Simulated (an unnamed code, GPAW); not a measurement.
**Polarisability and absorbance of two-dimensional BiSb (model structure)**

Aim: how much light one layer of BiSb (model structure) absorbs, and at which energies. The structure is a model built here, which may or may not match a known phase. The cell is first relaxed with the unnamed code.

Program: GPAW 26.7.0. Level of theory: DFT, revPBE, plane-wave PAW (GPAW data sets), scalar-relativistic, RPA, optical limit. Results are calculated unless marked as measured.

## Step 1: The starting structure

The cell holds 2 atoms: 1 Bi and 1 Sb. Its edges and angles: a = 4.477 Å, b = 4.477 Å, c = 26.866 Å, α = 90.0°, β = 90.0°, γ = 60.0°. All As replaced by Bi in a single layer of SbAs. Vacuum lies along c. The height across the vacuum is the one that the program set for its solve, not the one typed.

Structure file:

```cif
data_structure
_symmetry_space_group_name_H-M 'P 1'
_symmetry_Int_Tables_number 1
_cell_length_a 4.4767
_cell_length_b 4.4767
_cell_length_c 26.8661
_cell_angle_alpha 90.000
_cell_angle_beta 90.000
_cell_angle_gamma 60.000
_cell_volume 466.28
loop_
_atom_site_label
_atom_site_type_symbol
_atom_site_fract_x
_atom_site_fract_y
_atom_site_fract_z
_atom_site_occupancy
Bi1 Bi 0.00000 0.00000 0.29515 1
Sb2 Sb 0.66667 0.66667 0.35221 1
```

## Step 2: Relaxation

Spectra hang on bond lengths, so the cell is first brought to its minimum.

This step: DFT, revPBE, plane-wave PAW, default files, scalar-relativistic, relaxation (unnamed code).

File input.yaml:

```yaml
crystal:
  lattice:
    - [4.4766983149, 2.9e-09, 0.0]
    - [2.2383491549, 3.8769344672, 0.0]
    - [0.0, 0.0, 17.39222307]
  atoms:
    - { symbol: Bi, position: [0.0, 0.0, 0.45592673] }
    - { symbol: Sb, position: [0.6666666667, 0.6666666667, 0.54407327] }
  periodic: [true, true, false]
kpoints:
  mp_grid: { grid: [6, 6, 1] }
scf:
  occupations: { method: fermi_dirac, width: 0.05 }
hamiltonian:
  xc: revpbe
output:
  forces: true
  stress: true
relax:
  f_tol: 0.02
  max_steps: 50
  cell: {}
```

Started as:

```
$ dft run input.yaml --threads 1 --pin off --max-ram 4096MiB --backend cpu --events-out ev --progress --plain --runs-dir out
```

Numbers of over 12 decimals in the logs are rounded to 6 here.

What it wrote:

```text
Warning: crystal.periodic: the lattice vector that does not repeat stood 0.000° off the slab's normal, 17.392 Å along it as the deck builds it. The run solves the slab on a vector along the normal, 26.866 Å long, with every atom where it was (on the deck's vector they left 15.86 Å outside them, and the widest stretch free of ions among them is 1.53 Å). A fractional position that the run reports is one of the run's ce [...]
crystal.periodic: the lattice vector that does not repeat stood 0.000° off the slab's normal, 17.392 Å along it as the deck builds it. The run solves the slab on a vector along the normal, 26.866 Å long, with every atom where it was (on the deck's vector they left 15.86 Å outside them, and the widest stretch free of ions among them is 1.53 Å). A fractional position that the run reports is one of the run's cell, which [...]
Engine: dft, aarch64-unknown-linux-gnu
Pseudopotentials: kind: paw
Pseudopotential: Bi, paw, valence charge 15, recommended cutoff 420 eV (normal), Bi.paw
Pseudopotential: Sb, paw, valence charge 15, recommended cutoff 420 eV (normal), Sb.paw
Functional definition: revPBE
  parameter kappa = 1.245
  parameter beta = 0.066725
  exchange = pbe_x(kappa = kappa, mu = beta*pi^2/3)
  correlation = pbe_c(beta = beta)
Crystal: 2 atoms, lattice volume = 466.285 Å³
Basis set: ecut = 420 eV, 9095 PW (Γ), exchange–correlation on 60×60×360 points (8 copies of the dense FFT grid, shifted against one another)
Bands: 19, of which v1, the nominal top of the filled ones, is band 15 counted from 1 (14 counted from 0)
Symmetry: 6 space group operations
Space group: P3m1 (ITA 156), of the structure as read, at distance tolerance 7.8e-5 Å
k-points: 7 of 36 (time reversal used)
Non-local potential: Bi, projectors of the file, l = 0: 2, l = 1: 2, l = 2: 2, l = 3: 2
Non-local potential: Sb, projectors of the file, l = 0: 2, l = 1: 2, l = 2: 2, l = 3: 2
PAW form: soft (Blöchl's): semilocal exchange-correlation on the pseudo side does not see the compensation charge
PAW frozen core: Bi, regenerated for the run's functional, and the local potential with it (the file was generated under x = pbe(κ = 0.804, μ = 0.219515), c = pbe(β = 0.066725))
PAW frozen core: Sb, regenerated for the run's functional, and the local potential with it (the file was generated under x = pbe(κ = 0.804, μ = 0.219515), c = pbe(β = 0.066725))
PAW one-centre angular grid: Bi, 590 points (default); XC on 64 Gauss nodes
PAW one-centre angular grid: Sb, 590 points (default); XC on 64 Gauss nodes
Initial density: superposition of atomic densities (neutral atoms: chi_scale 0, normalization atom), corrected by the library's trained network
Initial wavefunctions: pseudopotential atomic-orbital guess
Functional: x = revpbe(κ = 1.245, μ = 0.219515), c = pbe(β = 0.066725)
SCF iter   1: F=—  HF=-18898.185898 eV  |F-HF|=—  |Δ(HF+E_count)|=         —  Δρ=9.32e-4  dr2=2.61e-2  ethr=1.77e-3  ⟨swp⟩=12.1  Hψ=1021  notcnv=0
preconditioner: auto → Resta (q_TF=auto, 1.727 Å⁻¹)  ε∞=1.5  [insulator: Δε(μ)=0.484 eV  Ē_g=7.785 eV  σ=0.050 eV  W_gap=0.98  n_scr=44 (ndim 8)  ℏωp=5.4 eV  f_vac=0.782  D(μ)=0.03/eV (n_scr^D=0)  ε∞_Penn≈1.5  vacuum switching on, ρ_ref=4.4e-3 e/Å³]
SCF iter   2: F=—  HF=-18898.192966 eV  |F-HF|=—  |Δ(HF+E_count)|=   7.07e-3  Δρ=1.36e-3  dr2=8.61e-2  ethr=8.71e-5  ⟨swp⟩=4.0  Hψ=358  notcnv=0
SCF iter   3: F=—  HF=-18898.184414 eV  |F-HF|=—  |Δ(HF+E_count)|=   8.55e-3  Δρ=3.24e-4  dr2=3.65e-3  ethr=8.71e-5  ⟨swp⟩=3.6  Hψ=211  notcnv=0
SCF iter   4: F=—  HF=-18898.184385 eV  |F-HF|=—  |Δ(HF+E_count)|=   2.88e-5  Δρ=1.17e-4  dr2=8.23e-5  ethr=1.22e-5  ⟨swp⟩=2.3  Hψ=189  notcnv=0
SCF iter   5: F=—  HF=-18898.184588 eV  |F-HF|=—  |Δ(HF+E_count)|=   2.03e-4  Δρ=3.62e-5  dr2=7.29e-6  ethr=2.74e-7  ⟨swp⟩=3.4  Hψ=263  notcnv=0
SCF iter   6: F=—  HF=-18898.184601 eV  |F-HF|=—  |Δ(HF+E_count)|=   1.28e-5  Δρ=8.34e-6  dr2=3.57e-7  ethr=2.43e-8  ⟨swp⟩=2.4  Hψ=253  notcnv=0
SCF iter   7: F=-18898.184601 eV  HF=-18898.184601 eV  |F-HF|=7.89e-9  |Δ(HF+E_count)|=   6.66e-7  Δρ=1.53e-6  dr2=2.34e-8  ethr=3.33e-10  ⟨swp⟩=7.7  Hψ=682  notcnv=0
SCF 1 converged in 7 iterations: F = -18898.184601 eV  dr2 = 2.34e-8
  greatest PAW one-centre occupation: 0.995 electrons in one spin orbital (limit 2), on the Sb atom at site 1 (counted from 0), in its partial waves of l = 2
relax step   1: F+E_penalty+E_count = -18898.18460119 eV  Δ(F+E_penalty+E_count) = +0.000e0 eV  max|allowed force component| = 5.025e-1 eV/Å  Δτ_max = 0.0000 Å  P = -0.794 N/m  Ω = 466.285 Å³  fix = [c, alpha, beta]  reactions: c +0.000 N/m  (7 SCF iters, dr2 threshold 1.00e-7 eV, accepted)
Crystal: 2 atoms, lattice volume = 444.220 Å³
Basis set: ecut = 420 eV, 8747 PW (Γ), exchange–correlation on 60×60×360 points (8 copies of the dense FFT grid, shifted against one another)
Initial density: handed on by an earlier stage of this run
Initial wavefunctions: those handed on with the density
iter 1 solved again at ethr=1.95e-4 eV; its pass at ethr=3.10e-3 eV (dr2=5.85e-2 eV) is discarded
SCF iter   1: F=—  HF=-18898.167076 eV  |F-HF|=—  |Δ(HF+E_count)|=         —  Δρ=2.66e-3  dr2=6.05e-2  ethr=1.95e-4  ⟨swp⟩=2.3  Hψ=1080  notcnv=0
preconditioner: auto → Resta (q_TF=auto, 1.741 Å⁻¹)  ε∞=1.5  [insulator: Δε(μ)=0.899 eV  Ē_g=7.540 eV  σ=0.050 eV  W_gap=1.00  n_scr=44 (ndim 8)  ℏωp=5.6 eV  f_vac=0.767  D(μ)=0.00/eV (n_scr^D=0)  ε∞_Penn≈1.5  vacuum switching on, ρ_ref=4.1e-3 e/Å³]
SCF iter   2: F=—  HF=-18898.152830 eV  |F-HF|=—  |Δ(HF+E_count)|=   1.42e-2  Δρ=1.54e-3  dr2=3.33e-2  ethr=1.95e-4  ⟨swp⟩=4.0  Hψ=295  notcnv=0
SCF iter   3: F=—  HF=-18898.161042 eV  |F-HF|=—  |Δ(HF+E_count)|=   8.21e-3  Δρ=1.63e-3  dr2=1.31e-1  ethr=1.11e-4  ⟨swp⟩=3.7  Hψ=250  notcnv=0  recentre
SCF iter   4: F=—  HF=-18898.149593 eV  |F-HF|=—  |Δ(HF+E_count)|=   1.14e-2  Δρ=6.07e-4  dr2=1.49e-3  ethr=1.11e-4  ⟨swp⟩=3.0  Hψ=197  notcnv=0
SCF iter   5: F=—  HF=-18898.149496 eV  |F-HF|=—  |Δ(HF+E_count)|=   9.69e-5  Δρ=7.34e-5  dr2=2.78e-5  ethr=4.98e-6  ⟨swp⟩=3.3  Hψ=284  notcnv=0
SCF iter   6: F=—  HF=-18898.149568 eV  |F-HF|=—  |Δ(HF+E_count)|=   7.24e-5  Δρ=1.55e-5  dr2=1.97e-6  ethr=9.28e-8  ⟨swp⟩=3.3  Hψ=263  notcnv=0
SCF iter   7: F=-18898.149569 eV  HF=-18898.149569 eV  |F-HF|=8.09e-8  |Δ(HF+E_count)|=   6.64e-7  Δρ=5.06e-6  dr2=1.41e-7  ethr=6.67e-10  ⟨swp⟩=5.1  Hψ=724  notcnv=0
SCF 2 converged in 7 iterations: F = -18898.149569 eV  dr2 = 1.41e-7
relax step   2: F+E_penalty+E_count = -18898.14956912 eV  Δ(F+E_penalty+E_count) = +3.503e-2 eV  max|allowed force component| = 1.141e0 eV/Å  Δτ_max = 0.1379 Å  P = -1.287 N/m  Ω = 444.220 Å³  energy of the carried Pulay correction = +5.993e-4 eV  fix = [c, alpha, beta]  (7 SCF iters, dr2 threshold 2.00e-7 eV, rejected (line search))
Crystal: 2 atoms, lattice volume = 450.732 Å³
Basis set: ecut = 420 eV, 8855 PW (Γ), exchange–correlation on 60×60×360 points (8 copies of the dense FFT grid, shifted against one another)
iter 1 solved again at ethr=6.55e-5 eV; its pass at ethr=3.10e-3 eV (dr2=1.97e-2 eV) is discarded
SCF iter   1: F=—  HF=-18898.243340 eV  |F-HF|=—  |Δ(HF+E_count)|=         —  Δρ=1.56e-3  dr2=1.95e-2  ethr=6.55e-5  ⟨swp⟩=2.4  Hψ=1111  notcnv=0
preconditioner: auto → Resta (q_TF=auto, 1.737 Å⁻¹)  ε∞=1.5  [insulator: Δε(μ)=0.900 eV  Ē_g=7.693 eV  σ=0.050 eV  W_gap=1.00  n_scr=44 (ndim 8)  ℏωp=5.5 eV  f_vac=0.778  D(μ)=0.00/eV (n_scr^D=0)  ε∞_Penn≈1.5  vacuum switching on, ρ_ref=4.3e-3 e/Å³]
SCF iter   2: F=—  HF=-18898.237693 eV  |F-HF|=—  |Δ(HF+E_count)|=   5.65e-3  Δρ=8.62e-4  dr2=5.60e-3  ethr=6.51e-5  ⟨swp⟩=3.1  Hψ=270  notcnv=0
SCF iter   3: F=—  HF=-18898.239176 eV  |F-HF|=—  |Δ(HF+E_count)|=   1.48e-3  Δρ=7.19e-4  dr2=2.29e-2  ethr=1.87e-5  ⟨swp⟩=4.0  Hψ=285  notcnv=0  recentre
SCF iter   4: F=—  HF=-18898.236886 eV  |F-HF|=—  |Δ(HF+E_count)|=   2.29e-3  Δρ=2.80e-4  dr2=3.98e-4  ethr=1.87e-5  ⟨swp⟩=2.6  Hψ=178  notcnv=0
SCF iter   5: F=—  HF=-18898.236863 eV  |F-HF|=—  |Δ(HF+E_count)|=   2.27e-5  Δρ=4.27e-5  dr2=7.75e-6  ethr=1.33e-6  ⟨swp⟩=2.1  Hψ=177  notcnv=0
SCF iter   6: F=—  HF=-18898.236876 eV  |F-HF|=—  |Δ(HF+E_count)|=   1.25e-5  Δρ=9.68e-6  dr2=5.22e-7  ethr=2.58e-8  ⟨swp⟩=3.1  Hψ=276  notcnv=0
SCF iter   7: F=—  HF=-18898.236921 eV  |F-HF|=—  |Δ(HF+E_count)|=   4.52e-5  Δρ=2.93e-6  dr2=3.65e-8  ethr=1.74e-9  ⟨swp⟩=3.7  Hψ=289  notcnv=0
SCF iter   8: F=—  HF=-18898.236921 eV  |F-HF|=—  |Δ(HF+E_count)|=   4.51e-8  Δρ=9.24e-7  dr2=4.59e-9  ethr=1.22e-10  ⟨swp⟩=2.7  Hψ=252  notcnv=0
SCF iter   9: F=—  HF=-18898.236921 eV  |F-HF|=—  |Δ(HF+E_count)|=   5.52e-9  Δρ=2.23e-7  dr2=3.09e-10  ethr=1.53e-11  ⟨swp⟩=3.0  Hψ=252  notcnv=0
SCF iter  10: F=-18898.236921 eV  HF=-18898.236921 eV  |F-HF|=4.73e-11  |Δ(HF+E_count)|=  4.91e-10  Δρ=5.54e-8  dr2=1.05e-11  ethr=1.00e-12  ⟨swp⟩=7.6  Hψ=932  notcnv=0
SCF 3 converged in 10 iterations: F = -18898.236921 eV  dr2 = 1.05e-11
relax step   3: F+E_penalty+E_count = -18898.23692106 eV  Δ(F+E_penalty+E_count) = -5.232e-2 eV  max|allowed force component| = 1.208e-1 eV/Å  Δτ_max = 0.0571 Å  P = -0.835 N/m  Ω = 450.732 Å³  energy of the carried Pulay correction = +4.194e-4 eV  fix = [c, alpha, beta]  reactions: c -0.000 N/m  (10 SCF iters, accepted)
[...]
relax step   4: F+E_penalty+E_count = -18898.25067490 eV  Δ(F+E_penalty+E_count) = -1.375e-2 eV  max|allowed force component| = 1.818e-1 eV/Å  Δτ_max = 0.0135 Å  P = -0.526 N/m  Ω = 439.699 Å³  energy of the carried Pulay correction = +7.256e-4 eV  fix = [c, alpha, beta]  reactions: c -0.000 N/m  (6 SCF iters, dr2 threshold 2.00e-7 eV, accepted)
[...]
relax step   5: F+E_penalty+E_count = -18898.25797868 eV  Δ(F+E_penalty+E_count) = -7.304e-3 eV  max|allowed force component| = 5.385e-2 eV/Å  Δτ_max = 0.0014 Å  P = -0.027 N/m  Ω = 428.543 Å³  energy of the carried Pulay correction = +1.043e-3 eV  fix = [c, alpha, beta]  reactions: c -0.000 N/m  (7 SCF iters, dr2 threshold 2.00e-7 eV, accepted)
[...]
relax step   6: F+E_penalty+E_count = -18898.25816175 eV  Δ(F+E_penalty+E_count) = -1.831e-4 eV  max|allowed force component| = 5.465e-3 eV/Å  Δτ_max = 0.0034 Å  P = +0.001 N/m  Ω = 428.817 Å³  energy of the carried Pulay correction = +1.035e-3 eV  fix = [c, alpha, beta]  reactions: c +0.000 N/m  (5 SCF iters, dr2 threshold 1.81e-7 eV, accepted)
Initial wavefunctions: pseudopotential atomic-orbital guess (no wavefunctions were taken with the density)
iter 1 solved again at ethr=1.05e-6 eV; its pass at ethr=3.10e-3 eV (dr2=3.15e-4 eV) is discarded
SCF iter   1: F=—  HF=-18898.257162 eV  |F-HF|=—  |Δ(HF+E_count)|=         —  Δρ=3.83e-5  dr2=1.05e-6  ethr=1.05e-6  ⟨swp⟩=5.0  Hψ=1526  notcnv=0
eigensolver tolerance schedule: the retry pair's looser diagonalisation over-reported the residual by 298.56 of it (diagonalisation noise at 0.11 of the residual, at the tolerance the schedule requests for it); recorded, not acted on — ethr = c·dr2/N_el stays at c = 1.0e-1
preconditioner: auto → Resta (q_TF=auto, 1.751 Å⁻¹)  ε∞=1.5  [insulator: Δε(μ)=0.986 eV  Ē_g=7.850 eV  σ=0.050 eV  W_gap=1.00  n_scr=32 (ndim 8)  ℏωp=5.7 eV  f_vac=0.774  D(μ)=0.00/eV (n_scr^D=0)  ε∞_Penn≈1.5  vacuum switching on, ρ_ref=4.5e-3 e/Å³]
SCF iter   2: F=—  HF=-18898.257061 eV  |F-HF|=—  |Δ(HF+E_count)|=   1.00e-4  Δρ=1.90e-5  dr2=2.39e-7  ethr=3.51e-9  ⟨swp⟩=3.7  Hψ=302  notcnv=0
SCF iter   3: F=—  HF=-18898.257062 eV  |F-HF|=—  |Δ(HF+E_count)|=   5.85e-7  Δρ=3.74e-6  dr2=2.83e-7  ethr=7.97e-10  ⟨swp⟩=2.7  Hψ=252  notcnv=0
SCF iter   4: F=—  HF=-18898.257062 eV  |F-HF|=—  |Δ(HF+E_count)|=   1.33e-8  Δρ=2.33e-6  dr2=1.32e-7  ethr=7.97e-10  ⟨swp⟩=2.4  Hψ=162  notcnv=0
SCF iter   5: F=—  HF=-18898.257062 eV  |F-HF|=—  |Δ(HF+E_count)|=   5.44e-9  Δρ=9.96e-7  dr2=1.26e-8  ethr=4.41e-10  ⟨swp⟩=1.9  Hψ=141  notcnv=0
SCF iter   6: F=—  HF=-18898.257062 eV  |F-HF|=—  |Δ(HF+E_count)|=  6.84e-10  Δρ=2.09e-7  dr2=4.31e-10  ethr=4.21e-11  ⟨swp⟩=2.4  Hψ=173  notcnv=0
SCF iter   7: F=-18898.257062 eV  HF=-18898.257062 eV  |F-HF|=3.64e-11  |Δ(HF+E_count)|=  1.06e-10  Δρ=4.45e-8  dr2=1.26e-11  ethr=1.00e-12  ⟨swp⟩=8.6  Hψ=969  notcnv=0
SCF 7 converged in 7 iterations: F = -18898.257062 eV  dr2 = 1.26e-11
relax step   7: F+E_penalty+E_count = -18898.25706193 eV  Δ(F+E_penalty+E_count) = +1.100e-3 eV  max|allowed force component| = 5.350e-3 eV/Å  Δτ_max = 0.0000 Å  P = +0.001 N/m  Ω = 428.817 Å³  fix = [c, alpha, beta]  reactions: c +0.000 N/m  stress off target by 8.82e-4 N/m on what of the cell is left free  SCF on the basis re-selected at this cell (its energy is not comparable with the rows above)  (7 SCF iters)
basis re-selected at this cell: Δ(F+E_penalty+E_count) = +1.100e-3 eV, ΔP = +0.000 N/m vs the last step (what re-selecting the basis moved, of the pressure what is left beyond the Pulay correction that the steps carried, after the strain that the cell walked since its last selection, with what the two solves' SCF thresholds leave and, on support functions, any second-order correction that the steps lacked; it is no m [...]
SCF converged after 7 iterations
Free energy (F): -18898.257062 eV
Harris-Foulkes:  -18898.257062 eV  (|F-HF|=3.64e-11)
Internal energy: -18898.257057 eV  (E = F + TS)
E sigma→0 (E₀):  -18898.257060 eV
Entropy (-TS):   -0.000005 eV (-0.002 meV/atom)
Fermi energy:    -3.984000 eV
--- Per-component energies (eV) ---
  E_band       = -687.541489
  E_kinetic    = 507.450076
  E_local      = -31872.329410  (includes V_loc(G=0)·N_el)
  E_nonlocal   = 920.814765
  E_hartree    = 15387.248241
  E_xc         = -288.495398
  E_vxc        = -237.974177  (∫ρ·V_xc dr)
  E_paw        = -15255.910032  (= ΣΔE_a)
  E_vpaw       = -779.998946  (= ΣTr[D̂ρ^β])
  E_aug_tail   = -0.000421  (compensation charges beyond the density's cutoff)
  E_ewald      = 11702.930977
  E_core_change = 0.034144  (= ΣΔE_core)
  E_smearing   = -0.000005  (= −TS)
  E_closure    = 0.000000  (closes the sum)
  Σ components = -18898.257062   (vs F -18898.257062, Δ=0.00e0)
--- Forces (eV/Å), atoms counted from 1 ---
  atom   1  Bi     0.00000000     0.00000000     0.00535056
  atom   2  Sb    -0.00000000    -0.00000000    -0.00535036
  max |Σ_I F_I| component: 2.00e-7 eV/Å
--- 2D stress c σ (N/m, compression-positive) ---
        0.000882      -0.000000      -0.000000
       -0.000000       0.000882       0.000000
       -0.000000       0.000000       0.000000
  P = ½ c Tr σ = 0.0009 N/m
--- Relaxed structure (6 steps of the walk, 5 accepted, 1 SCFs on fresh bases) ---
  F+E_penalty+E_count = -18898.25706193 eV   max|allowed force component| = 5.350e-3 eV/Å   (the final SCF, on the basis selected at the relaxed cell)
  cell:  # Å, volume = 428.8166 Å³
    - [4.293070, 2.802376856546654e-9, 0]
    - [2.146535, 3.717908, 0]
    - [0, 0, 26.866129]
  atoms:
    - { symbol: Bi, position: [-1.1102230246574683e-16, -3.700743415524894e-17, 0.292598] }
    - { symbol: Sb, position: [0.666667, 0.666667, 0.354769] }
```

Wall time 31 s (1 thread of Arm Neoverse V2, shared host); peak memory 0.5 GiB.

With the open boundary the program solves in a cell lengthened to 26.9 Å along the normal; volumes below are of that cell.

The steps of the relaxation:

| step | energy less that of the first step (eV) | largest force component (eV/Å) | volume (Å³) |
| --- | --- | --- | --- |
| 1 | 0.0000 | 0.5025 | 466.28 |
| 2 | 0.0350 | 1.1408 | 444.22 |
| 3 | -0.0523 | 0.1208 | 450.73 |
| 4 | -0.0661 | 0.1818 | 439.70 |
| 5 | -0.0734 | 0.0539 | 428.54 |
| 6 | -0.0736 | 0.0055 | 428.82 |
| 7* | -0.0725 | 0.0053 | 428.82 |

Relaxation steps marked * repeat the geometry before them on a plane-wave basis chosen anew for their cell, so energy and pressure can jump there. Relaxation step 2 was tried and not accepted.

Forces are held to the 6 operations that the run works with; a distortion that breaks them can't arise in this run.

| cell as run | before | after | change |
| --- | --- | --- | --- |
| a (Å) | 4.477 | 4.293 | -4.1 % |
| b (Å) | 4.477 | 4.293 | -4.1 % |

The atoms that moved most (Å, along periodic axes as changes of fractional coordinates times the final cell, across vacuum about the mean position):

| atom | dx | dy | dz | length |
| --- | --- | --- | --- | --- |
| Bi1 | 0.000 | 0.000 | -0.069 | 0.069 |
| Sb2 | 0.000 | 0.000 | 0.069 | 0.069 |

The relaxed structure:

```xyz
2
Lattice="4.2931 0.0000 0.0000 2.1465 3.7179 0.0000 0.0000 0.0000 26.8661" Properties=species:S:1:pos:R:3
Bi    0.0000    0.0000    7.8610
Sb    4.2931    2.4786    9.5313
```

The relaxation ends with a largest force component of 0.0053 eV/Å.

(Part 1 of 2 ends here.)

[Machine, clock and banner lines and Python warnings are left out of the logs.]

[Logs are printed without paths, hosts, clocks, repeated set-up lines and the standing remarks that a program may print on its own settings, such as how far it seeks lower states.]

[Hosts, paths, dates, database ids (printed as entryN), source tags and the programs' standing remarks are cut or masked in the printed files.]
